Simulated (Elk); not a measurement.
# Stoner criterion and ferromagnetic energy gain in hypothetical cubic CoBRu₃

## Problem

CoBRu₃ is a hypothetical cubic compound (space group Pm-3m), made by swapping elements into a known cell. Anyone screening such cells for magnets wants to know whether the unpolarised metal is unstable towards ferromagnetism, and how much energy the order gains. The Stoner model answers both from a few computed numbers.

| quantity | symbol | value | unit | origin |
| --- | --- | --- | --- | --- |
| centre of gravity of the majority Co d density of states, from the Fermi level | $\varepsilon_\uparrow$ | −2.11 | eV | computed [1] |
| the same for the minority states | $\varepsilon_\downarrow$ | −0.346 | eV | computed [2] |
| moment in the Co sphere | $m$ | 1.85 | μB | computed [3] |
| moment of the cell | $M$ | 2.34 | μB | computed [3] |
| sum of squared moments over the spheres that carry the main moments | $\sum m_i^2$ | 3.43 | μB² | computed [3] |
| density of states at the Fermi level without spin polarisation, both spins | $N$ | 6.709 | states/eV per cell | computed [4] |
| the same in the ferromagnetic state | $N_F$ | 7.117 | states/eV per cell | computed [3] |

[1] Computed: Elk, PBE, k mesh 6×6×6, smearing 0.14 eV, sphere-projected density of states, first moment over the printed window.

[2] Computed: Elk, PBE, k mesh 6×6×6, smearing 0.14 eV, sphere-projected density of states.

[3] Computed: Elk, PBE, k mesh 6×6×6, smearing 0.14 eV, all-electron, collinear.

[4] Computed: Elk, PBE, k mesh 6×6×6, smearing 0.14 eV, all-electron, no spin polarisation.

Moments are counted in μB, that is, as numbers of excess majority electrons, so that a Stoner parameter has the unit eV.

1. Find the exchange splitting of the Co d band and the Stoner parameter of Co.
2. Carry this parameter over to the whole cell and test the Stoner criterion.
3. Estimate the energy gained by ferromagnetic order, using the computed moment.
4. Use the density of states of the ferromagnetic state to judge the form assumed for the energy.

## Exchange against band energy

In the Stoner model a local moment $m$ shifts the d levels of its atom by $\mp Im/2$. The splitting is $\Delta=Im$ and the exchange energy $-Im^2/4$. Using the Co parameter for every sphere in the sum (here in effect the Co sphere alone), and keeping the pattern of moments fixed as it grows, the sum over atoms is

$$-\frac{I}{4}\sum m_i^2=-\frac{I_{cell}M^2}{4},\qquad I_{cell}=I\,\frac{\sum m_i^2}{M^2}.$$

A moment $M$ requires $M/2$ electrons to change spin. With $N/2$ states per eV in each spin, they are raised by $M/N$ on average, which costs $M^2/2N$. This assumes a small, uniform shift of the bands. One quartic term stands for everything beyond it:

$$E=aM^2+bM^4,\qquad a=\frac{1}{2N}-\frac{I_{cell}}{4}.$$

The unpolarised state is unstable when $a<0$, or $I_{cell}N/2>1$. At the minimum $bM_0^2=-a/2$, hence $E_0=aM_0^2/2$. The computed cell moment serves as $M_0$, and $b$ is not needed.

## The Stoner parameter of cobalt

The splitting is the distance between the two centres of gravity:

$$\Delta=\varepsilon_\downarrow-\varepsilon_\uparrow=(-0.346)-(-2.11)=1.76\ \text{eV}.$$

Division by the moment in the Co sphere gives

$$I=\frac{\Delta}{m}=\frac{1.76}{1.85}=0.951\ \text{eV}.$$

## The criterion for the cell

$$I_{cell}=0.951\times\frac{3.43}{2.34^2}=0.596\ \text{eV}$$

$$\frac{I_{cell}N}{2}=\frac{0.596\times6.709}{2}=2.00$$

Within the model the criterion is met: with these inputs, either $I$ or $N$ would have to be halved to reach the threshold. How much of this margin is real is less certain. It rests on the band cost $M^2/2N$, the lowest possible for a small moment, and on an $I$ taken at the full moment of the ferromagnetic state, whereas the criterion concerns a vanishing one.

## The energy gain

$$a=\left(\frac{1}{2\times6.709}-\frac{0.596}{4}\right)\times10^3=-74.5\ \text{meV}/\mu_B^2$$

$$E_0=\frac{aM^2}{2}=\frac{-74.5\times2.34^2}{2}=-204\ \text{meV per cell}$$

The exchange part alone, which leaves out the band cost, bounds the gain within the model:

$$E_x=-\frac{I_{cell}M^2}{4}=-\frac{0.596\times2.34^2}{4}\times10^3=-816\ \text{meV per cell}.$$

Dividing the two expressions gives a check. With $S=I_{cell}N/2$,

$$\frac{E_0}{E_x}=\frac12\left(1-\frac1S\right),$$

which is one quarter for $S=2$, as found. Even for very large $S$, the quartic form lets only half of the exchange energy survive.

| step | symbol | value | unit |
| --- | --- | --- | --- |
| exchange splitting | $\Delta$ | 1.76 | eV |
| atomic Stoner parameter | $I$ | 0.951 | eV |
| parameter of the cell | $I_{cell}$ | 0.596 | eV |
| Stoner product | $I_{cell}N/2$ | 2.00 | – |
| quadratic coefficient | $a$ | −74.5 | meV/μB² |
| energy of the ferromagnetic state less the unpolarised one, per cell | $E_0$ | −204 | meV |
| exchange part alone | $E_x$ | −816 | meV |

| quantity | model | reference value | unit | model less reference |
| --- | --- | --- | --- | --- |
| energy gain per cell, Landau form | −204 | −108 (a) | meV | −96.0 (−89 %) |
| exchange part alone, a bound | −816 | −108 (b) | meV | −708 (factor 7.6) |

(a) Full calculation: Elk, PBE, k mesh 6×6×6, smearing 0.14 eV, difference of self-consistent free energies with and without spin polarisation.

(b) Full calculation: Elk, PBE, k mesh 6×6×6, smearing 0.14 eV, the same difference.

## Why the estimate is too large

The reference is a difference of self-consistent PBE free energies. It confirms that ferromagnetic order lowers the energy, but the Landau estimate of the gain is nearly twice as large. Since the moment and the splitting come from the same ferromagnetic calculation, the comparison tests the energy formula, not an independent prediction of magnetism. Nor does it test the criterion itself. The ferromagnetic calculation was started with a magnetic field on the Co atom, which was then reduced, so it shows that a state with a large moment lies lower, not that the unpolarised state is unstable towards a small one. Energies at small fixed moments would decide that; they are not included here.

An error in $I$ is an unlikely explanation. At $S=2$ a relative change in $I$ doubles in $E_0$, so $I$ would have to be about a quarter smaller to remove the miss. The centres of gravity, however, include hybridised tails over a finite window, which tends to make $I$ too low, by a fifth to a third in some metals. Correcting that would enlarge the estimate further.

The band cost is the better suspect. For a given total moment, a uniform spin splitting is the cheapest way to polarise independent electrons. Here most of the moment sits on Co, and the exchange term counts it there, while $M^2/2N$ charges only the cheapest price. Unless a uniform splitting happens to produce the same pattern, the true cost is higher and the true gain smaller. This argument fixes the sign of the correction, not its size. An effective $N$ about a third below the computed one would remove the whole miss. The Stoner product is proportional to $N$ and would shrink by the same fraction. If the higher cost applies from the smallest moments on, the criterion is still met, but with a much narrower margin.

## What the density of states says about the quartic form

Let $\bar N$ be the mean density of states over the energy interval swept by the splitting. For rigidly shifted bands, the minimum requires $\delta=I_{cell}M$, where $\delta$ is the width of that interval, while counting electrons gives $M=\bar N\delta/2$. Together they give $I_{cell}\bar N/2=1$. With $S=2$, $\bar N$ is therefore half of $N$.

If the density of states fell smoothly on both sides of the Fermi level, its values at the two ends of the interval would lie below $N$. Their average is the density of states of the ferromagnetic state in this picture. The computed $N_F$ is 7.117 states/eV, against 6.709 states/eV without polarisation. The assumption of a smooth fall with rigid bands therefore fails for this cell.

A narrow peak at the Fermi level would act in the direction of the miss: the first electrons change spin cheaply, the later ones do not, and $a$ overstates the average advantage. That such a peak contributes here is a conjecture.

For this cell the criterion thus agrees with the full calculation on which state lies lower, but the instability at vanishing moment remains untested, and the product of 2.00 should not be read as a safety margin. The energy formula, given the computed moment, yields the sign and the order of magnitude of the gain.

## Range of validity

**Coupling.** The quartic form is best for a small moment just above the threshold, provided the density of states is smooth over the interval swept. There, however, $a$ is a small difference of two terms and sensitive to errors in $I$. For a large moment, the energy must be followed as a function of $M$ by calculations at fixed moment. When repulsion within the d shell outweighs the band width, local moments and their mutual exchange replace the band picture.

**Temperature.** The formula applies while thermal broadening is small compared with the structure in the density of states and the moments remain aligned. On heating, fluctuations in the directions of the moments usually destroy the order well before the splitting vanishes, so $E_0$ does not set the Curie temperature.

**Doping.** Small changes in electron count can be treated by shifting the Fermi level, as long as it stays within the same feature of the density of states. Larger changes alter the bands and call for a new calculation.

**Size.** The particle must be large enough for its level spacing to be small compared with the splitting. Below that, discrete levels and surface atoms decide the moment.

Measured cost of this study's runs, whether or not they are used above (Elk, CoBRu3, 5 atoms, k-mesh 6×6×6), all on 4 threads of Arm Neoverse V2, shared host:

| level | runs | wall time |
| --- | --- | --- |
| PBE, LAPW, spin-polarised | 2 | 71 s to 3.1 min each |
| PBE, LAPW | 1 | 16 s |
| PBE, LAPW, spin-orbit | 1 | 6.2 min |

[Starting structures of one or more of these runs were taken from the Materials Project.]
